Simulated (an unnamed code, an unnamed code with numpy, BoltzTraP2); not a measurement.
**CaC2: polar coupling, polarons and model mobilities**

Estimate the carrier mobilities of CaC2 from masses, dielectric constants, phonons and deformation potentials. The cell was relaxed beforehand at this level; its volume lies 4.2 % under that of the starting entry.

Calculated with the unnamed code; DFT PBEsol, scalar-relativistic, plane waves, PAW.

Report form: the programs' logs are mostly left out.

## (1) Set-up

The structure is orthorhombic, space group Immm (No. 71). Conventional cell: a = 3.733 Å, b = 4.844 Å, c = 5.261 Å, α = 90.00°, β = 90.00°, γ = 90.00°. Ca has 8 C at 2.59 to 2.70 Å nearest. Nearest to C lie 1 C at 1.26 Å and 4 Ca at 2.59 to 2.70 Å. Farther neighbours are not listed.

## (2) Tighter thresholds

The runs that follow take small differences, which need a base closer to rest than an ordinary relaxation gives.

File input.yaml:

```yaml
crystal:
  lattice:
    - [-1.8665502128, 2.4222259218, 2.6303878161]
    - [1.8665502128, -2.4222259218, 2.6303878161]
    - [1.8665502128, 2.4222259218, -2.6303878161]
  atoms:
    - { symbol: Ca, position: [0.0, 0.0, 0.0] }
    - { symbol: C, position: [0.3703503543, 0.5, 0.8703503543] }
    - { symbol: C, position: [0.6296496457, 0.5, 0.1296496457] }
kpoints:
  mp_grid: { grid: [10, 10, 10] }
hamiltonian:
  xc: pbesol
scf:
  occupations: { method: fixed }
output:
  forces: true
  stress: true
  eigenvalues: true
relax:
  adjacent_minimum: "off"
  f_tol: 0.001
  max_steps: 60
  cell: { stress_tol: 0.01 }
```

The run is started by

```bash
> dft run input.yaml --threads 2 --pin off --max-ram 5120MiB --backend cpu --events-out ev --progress --plain --runs-dir out
```

Elapsed: 8.4 s, on 2 threads of Arm Neoverse V1, shared host; peak memory 0.38 GiB.

Little changed from the start: no atom moved by 0.005 Å and no cell edge by 0.1 %.

This step gave:

```
free energy                         : -2286.8860 eV
pressure                            : 0.002924 GPa
energy per atom                     : -762.2953 eV
volume per atom                     : 15.86 Å³
VBM k                               : 0.2, -0.3000, 0.3
CBM k                               : 0, 0, 0
gap on the ground-state mesh        : 2.185 eV
direct gap on the ground-state mesh : 2.456 eV
```

## (3) Curvature at the band edges

The curvature is taken from levels at small steps around each extremum, in 13 directions and at two step lengths.

input.yaml, the sections that differ from step 2:

```yaml
scf:
  occupations: { method: gaussian, width: 0.01 }
  n_extra_bands: 9
output:
  eigenvalues: true
  eigenstates:
    kpoints:
      - [0.0, 0.0, 0.0]
      - [-0.002376566, 0.002376566, 0.002376566]
      - [0.003084074, -0.003084074, 0.003084074]
      - [0.003349114, 0.003349114, -0.003349114]
      - [0.000500284, -0.000500284, 0.003861255]
      - [-0.003861255, 0.003861255, -0.000500284]
      - [0.000687695, 0.004048667, -0.000687695]
      - [-0.004048667, -0.000687695, 0.004048667]
      [... 204 more points cut here ...]
checkpoint:
  read: start.run
  write: ck
  compress: false
  write_wavefunctions: false
  write_every: 100000
# crystal, kpoints, hamiltonian: as in step 2
# relax: removed
```

The job ended after 7 s (2 threads; peak memory 0.38 GiB; 14 s of CPU time).

Numbers from this step:

* gap: 2.152 eV
* least direct gap at the extrema: 2.456 eV

Principal masses from central differences at 0.008 and 0.03 1/Å; none where several bands meet, where no mass tensor could be fitted or where the gap at the point is too small for a parabola. Band extrema:

| band | point | k1 | k2 | k3 | valleys in the zone | degeneracy | E - E_VBM (eV) | direct gap there (eV) | m1 (m_e) | m2 (m_e) | m3 (m_e) | DOS mass of one valley (m_e) | conductivity mass (m_e) | non-parabolicity (1/eV) |
| --- | --- | --- | --- | --- | --- | --- | --- | --- | --- | --- | --- | --- | --- | --- |
| conduction | Γ | 0 | 0 | 0 | 1 | 1 | 2.152 | 2.456 | 0.385 | 0.574 | 1.35 | 0.668 | 0.59 | - |
| conduction | T | 0 | 0 | -0.5 | 2 | 1 | 2.433 | 3.229 | 0.382 | 0.393 | 2.58 | 0.729 | 0.541 | - |
| valence | Γ-Y_0 0.57 | 0.2656 | -0.2656 | 0.2656 | 2 | 1 | 0 | 4.249 | 0.484 | 1.95 | 3.02 | 1.42 | 1.03 | - |
| valence | Γ | 0 | 0 | 0 | 1 | 1 | -0.3037 | 2.456 | 0.88 | 1.52 | 1.98 | 1.38 | 1.31 | - |

The refined gap is 2.152 eV, 33 meV under the value on the ground-state mesh, which misses an extremum.

## (4) Deformation potentials

Levels of different cells share no zero. Differences between bands need none; single edges are taken against the potential at the nuclei and a deep semicore band.

This step: DFT PBEsol, scalar-relativistic, plane waves, PAW (unnamed code with numpy post-processing).

Numbers from this step:

| Property | Result |
| --- | --- |
| conduction volume potential | 6.94 eV, from the deepest semicore band |
| valence volume potential | 3.912 eV, from the deepest semicore band |
| longitudinal constants | 110.8, 149.1, 128.1 GPa, along x, y and z of the run's Cartesian frame, ions relaxed |
| modulus for uniform scaling (Voigt) | 64 GPa |
| bulk modulus | 61.7 GPa |
| volume deformation potential of the gap | 3.028 eV, dE_gap/dlnV |
| pressure coefficient of the gap | -53 meV/GPa |

Central differences at +-0.005; hydro per unit volume strain; mean over a degenerate set; potential at the nuclei: smooth potential under a Gaussian of 0.2 Å, mean over atoms; neither reference gives absolute potentials. Deformation, by row:

| strain | band | point | kx (Å⁻¹) | ky (Å⁻¹) | kz (Å⁻¹) | dE/d(strain), from the electrostatic potential at the nuclei (eV) | the same from the deepest semicore band (eV) | lowest branch less the mean (eV) | highest branch less the mean (eV) |
| --- | --- | --- | --- | --- | --- | --- | --- | --- | --- |
| hydro | conduction | Γ | 0 | 0 | 0 | 4.463 | 6.94 | - | - |
| hydro | conduction | T | 0.842 | -0.648 | 0 | 4.2 | 6.677 | - | - |
| hydro | valence | Γ-Y_0 0.57 | 0 | -0.689 | 0 | 1.435 | 3.912 | - | - |
| xx | conduction | Γ | 0 | 0 | 0 | 5.964 | 8.131 | - | - |
| xx | conduction | T | 0.842 | -0.648 | 0 | 3.325 | 5.492 | - | - |
| xx | valence | Γ-Y_0 0.57 | 0 | -0.689 | 0 | 3.389 | 5.555 | - | - |
| yy | conduction | Γ | 0 | 0 | 0 | 1.449 | 3.944 | - | - |
| yy | conduction | T | 0.842 | -0.648 | 0 | 5.668 | 8.164 | - | - |
| yy | valence | Γ-Y_0 0.57 | 0 | -0.689 | 0 | -0.35 | 2.145 | - | - |
| zz | conduction | Γ | 0 | 0 | 0 | 5.984 | 8.753 | - | - |
| zz | conduction | T | 0.842 | -0.648 | 0 | 3.61 | 6.379 | - | - |
| zz | valence | Γ-Y_0 0.57 | 0 | -0.689 | 0 | 1.23 | 4 | - | - |

One per cent more volume, by uniform scaling, moves the gap of 2.15 eV by +30 meV.

## (5) Zone-centre phonons and dielectric response

The response to fields and displacements at Γ gives ε∞, the Born charges and the optical modes.

This step: DFT PBEsol, scalar-relativistic, plane waves, PAW (unnamed code).

input.yaml, the sections that differ from step 3:

```yaml
scf:
  occupations: { method: fixed }
output:
  eigenvalues: true
phonons:
  method: dfpt
  dielectric: true
  rigid_motions: translations
# crystal, kpoints, hamiltonian: as in step 3
# checkpoint: removed
```

It took 3.1 min on 2 threads; peak memory 1.3 GiB.

This step gave:

```yaml
vbm_k: 0.3, -0.2000, 0.2
point_group: mmm
```

ε∞:

```
3.58 0.00 0.00
0.00 4.67 0.00
0.00 0.00 3.88
```

ε₀ (ions relaxed, fixed cell):

```
 8.45  0.00  0.00
 0.00 10.30  0.00
 0.00  0.00  9.25
```

Born charge (rows field, columns displacement) (e), principal values of the symmetric part by kind of site:

| atom | atoms with these values | low | middle | high | mean |
| --- | --- | --- | --- | --- | --- |
| Ca1 | 1 | 2.22 | 2.34 | 2.45 | 2.34 |
| C2 | 2 | -1.23 | -1.17 | -1.11 | -1.17 |

In full for C2:

```
-1.11  0.00  0.00
 0.00 -1.17  0.00
 0.00  0.00 -1.23
```

Transverse modes. Lines of the infrared spectrum (strongest = 100):

| position (cm⁻¹) | label | IR intensity ((D/A)^2/amu), degenerate modes summed, relative |
| --- | --- | --- |
| 220 | B1g | 0.0 |
| 259 | B2u | 91 |
| 264 | B3u | 82 |
| 278 | B1u | 100 |
| 315 | B3g | 0.0 |
| 1885 | Ag | 0.0 |

No LO-TO term; unit eigenvectors of the mass-weighted matrix. The modes at Γ (shares of kinetic energy by element, %):

| mode | frequency (cm⁻¹) | symmetry | Ca % | C % |
| --- | --- | --- | --- | --- |
| 1 | 0.0 | - | 63 | 37 |
| 2 | 0.0 | - | 63 | 37 |
| 3 | 0.0 | - | 63 | 37 |
| 4 | 220.4 | B1g | 0 | 100 |
| 5 | 259.3 | B2u | 37 | 63 |
| 6 | 264.0 | B3u | 37 | 63 |
| 7 | 278.0 | B1u | 37 | 63 |
| 8 | 315.0 | B3g | 0 | 100 |
| 9 | 1884.9 | Ag | 0 | 100 |

Displacements in mode 4 (220.4 cm⁻¹), the largest set to 1:
```
Ca1  0.00  0.00  0.00
C2  -1.00  0.00  0.00
C3   1.00  0.00  0.00
```

Displacements in mode 5 (259.3 cm⁻¹), the largest set to 1:
```
Ca1  0.00  0.60  0.00
C2   0.00 -1.00  0.00
C3   0.00 -1.00  0.00
```

The ions raise the dielectric constant from 4.04 to 9.33, as means over the axes. At Γ itself the modes leave out the LO-TO term; with it the longitudinal polar modes lie above their transverse partners.

## (6) Polaron and mobility models

The masses and dielectric data now enter closed formulas: Feynman's polaron for polar coupling, and, with the potentials and the stiffness, relaxation times for acoustic, polar and impurity scattering.

This step: DFT PBEsol, scalar-relativistic, plane waves, PAW (unnamed code with numpy post-processing).

Numbers from this step:

```yaml
electron_hydrogenic_level: 92.2 meV, effective-mass donor or acceptor, conductivity mass and static constant
electron_bohr_radius: 8.37 Å
froehlich_estimate_of_the_gap_shift: -232.9 meV, zero-point, weak-coupling estimate
```

Parabolic valleys; elastic rates added, polar scattering with in-scattering (Rode's ladder). Electrons at 300 K, model:

| n = N_ionised (cm^-3) | mobility (cm²/Vs) | \|S\| (uV/K) | conductivity (S/cm) | power factor (uW/cm K²) |
| --- | --- | --- | --- | --- |
| 1.00e15 | 51.9 | 985 | 0.00832 | 0.00808 |
| 1.00e16 | 51.5 | 787 | 0.0825 | 0.0511 |
| 1.00e17 | 49 | 592 | 0.784 | 0.275 |
| 1.00e18 | 40.8 | 402 | 6.54 | 1.06 |
| 1.00e19 | 29.9 | 221 | 48 | 2.34 |
| 1.00e20 | 24.6 | 85 | 394 | 2.86 |

Parabolic valleys; elastic rates added, polar scattering with in-scattering (Rode's ladder). Holes at 300 K, model:

| n = N_ionised (cm^-3) | mobility (cm²/Vs) | \|S\| (uV/K) | conductivity (S/cm) | power factor (uW/cm K²) |
| --- | --- | --- | --- | --- |
| 1.00e15 | 21.2 | 1142 | 0.0034 | 0.00444 |
| 1.00e16 | 21.1 | 944 | 0.0338 | 0.0302 |
| 1.00e17 | 20.5 | 748 | 0.328 | 0.183 |
| 1.00e18 | 18 | 555 | 2.89 | 0.89 |
| 1.00e19 | 13.7 | 368 | 22 | 2.98 |
| 1.00e20 | 11.3 | 183 | 181 | 6.04 |

Isotropic Froehlich model, one effective LO mode; binding, v, w, mass and radius near 0 K, while the mobility takes v and w at 300 K. Polarons, by row:

| carrier | Froehlich alpha | alpha hw (meV) | Feynman binding energy (meV) | v | w | model mass v²/w² (band masses) | radius (Å) | Hellwarth mobility at 300 K (cm²/Vs) |
| --- | --- | --- | --- | --- | --- | --- | --- | --- |
| electron | 1.88 | 94.9 | 97.8 | 3.18 | 2.69 | 1.4 | 19.3 | 24.4 |
| hole | 2.74 | 138 | 145 | 3.33 | 2.55 | 1.71 | 10.8 | 7.7 |

300 K, model. Table of mobility by carriers; values in cm²/Vs:

| carriers (cm^-3) | electron, mobility | hole, mobility |
| --- | --- | --- |
| 1.0e15 | 51.9 | 21.2 |
| 1.0e16 | 51.5 | 21.1 |
| 1.0e17 | 49 | 20.5 |
| 1.0e18 | 40.8 | 18 |
| 1.0e19 | 29.9 | 13.7 |
| 1.0e20 | 24.6 | 11.3 |

Models at n = N_ionised = 1e16 cm^-3; no intervalley or optical deformation scattering. Electron mobility against temperature; values in cm²/Vs:

| temperature (K) | Hellwarth polaron | acoustic | polar optical | impurity | total |
| --- | --- | --- | --- | --- | --- |
| 100 | 547 | 2640 | 4220 | 6840 | 1040 |
| 150 | 109 | 1440 | 559 | 11000 | 350 |
| 200 | 50.5 | 935 | 188 | 15600 | 147 |
| 300 | 24.4 | 509 | 58.8 | 25700 | 51.5 |
| 400 | 17.2 | 331 | 32.5 | 37000 | 29.3 |
| 500 | 13.9 | 237 | 23.1 | 49100 | 20.9 |
| 700 | 10.9 | 143 | 16 | 75700 | 14.2 |

Models at n = N_ionised = 1e16 cm^-3; no intervalley or optical deformation scattering. Hole mobility against temperature; values in cm²/Vs:

| temperature (K) | Hellwarth polaron | acoustic | polar optical | impurity | total |
| --- | --- | --- | --- | --- | --- |
| 100 | 173 | 1540 | 1660 | 5050 | 568 |
| 150 | 34.1 | 839 | 220 | 8250 | 158 |
| 200 | 15.8 | 545 | 74 | 11800 | 62.4 |
| 300 | 7.7 | 297 | 23.1 | 19600 | 21.1 |
| 400 | 5.5 | 193 | 12.8 | 28400 | 11.9 |
| 500 | 4.52 | 138 | 9.08 | 37800 | 8.47 |
| 700 | 3.62 | 83.2 | 6.28 | 58600 | 5.78 |

Formulas: α = (e²/4πε₀ħ)(1/ε∞ − 1/ε₀)√(m/2ħω) with the density-of-states mass of one valley; Feynman's variational v and w at temperature (Ōsaka), with Hellwarth's mobility on the conductivity mass; acoustic rate ∝ D² kT g(E)/C; Brooks–Herring impurities; elastic rates added at each energy, and the polar term solved with its in-scattering on Rode's ladder of energies E ± ħω; hydrogenic level 13.6 eV · m/ε₀² on the conductivity mass. The relaxation-time rows were computed again from the same inputs, since a first pass had left out the in-scattering and read low.

The models took:

| Quantity | Value |
| --- | --- |
| masses from | DFT PBEsol, scalar-relativistic, plane waves, PAW  |
| coupling from | DFT PBEsol, scalar-relativistic, plane waves, PAW  |
| ε∞ | 4.043  |
| ε static | 9.333  |
| LO energy | 50.41 meV, effective (Hellwarth-Biaggio B) |
| longitudinal modulus | 129.3 GPa |
| potential reference | deepest semicore band  |
| electron DOS mass | 0.668 m_e, one valley and band |
| electron conductivity mass | 0.59 m_e |
| electron valleys or bands | 1  |
| electron deformation potential | 6.94 eV (0.5 at least) |
| hole DOS mass | 1.42 m_e, one valley and band |
| hole conductivity mass | 1.03 m_e |
| hole valleys or bands | 2  |
| hole deformation potential | 3.91 eV (0.5 at least) |

## (7) Outcome

```yaml
electron_polaron: α = 1.88, binding 97.8 meV, Hellwarth mobility (polar modes) 24.4 cm²/Vs at 300 K
hole_polaron: α = 2.74, binding 145 meV, Hellwarth mobility (polar modes) 7.7 cm²/Vs at 300 K
electron_mobility_model_300_k_1e17_cm_minus3: 49 cm²/Vs
hole_mobility_model_300_k_1e17_cm_minus3: 20.5 cm²/Vs
electron_hydrogenic_level: 92.2 meV, effective-mass donor or acceptor, conductivity mass and static constant
electron_bohr_radius: 8.37 Å
froehlich_estimate_of_the_gap_shift: -232.9 meV, zero-point, weak-coupling estimate
```

The relaxation-time mobilities include in-scattering, computed again from the inputs after a first pass without it. Both carriers couple with intermediate strength, and form large polarons of raised mass. The continuum model cannot tell whether a carrier traps itself on a few atoms, as holes do in many halides and oxides. Two models stand side by side: the polaron model dresses the carrier and counts polar modes alone, while the relaxation-time model keeps the bare mass and adds acoustic and impurity scattering, so their mobilities need not agree. Hellwarth's formula also reads low where kT is well under the phonon energy, by about 3kT/2ħω. For electrons at 300 K and 1e16 cm⁻³ the polar optical scattering limits the model's mobility. For holes at 300 K and 1e16 cm⁻³ the polar optical scattering limits the model's mobility. The masses differ strongly by direction, which one averaged mobility hides. These are closed-form models on parabolic, isotropic bands, good for trends. They leave out intervalley, optical deformation and piezoelectric scattering, so where polar coupling is weak the mobilities can be several times too high, for holes up to ten times. Semilocal functionals usually give gaps that are too small, and light masses that are too light along with them. Principal masses come from a fit over all directions and scatter against single directions by up to about 15 % where the bands are not parabolic. Below cubic symmetry pressure strains the axes unequally, so the pressure coefficient is built from the potentials along the axes and differs from −a/B.

[Launcher and loader lines and one remark on files are left out of these logs.]

[Logs are printed without paths, hosts, clocks, repeated set-up lines and the standing remarks that a program may print on its own settings, such as how far it seeks lower states.]

[Hosts, paths, dates, database ids (printed as entryN), source tags and the programs' standing remarks are cut or masked in the printed files.]
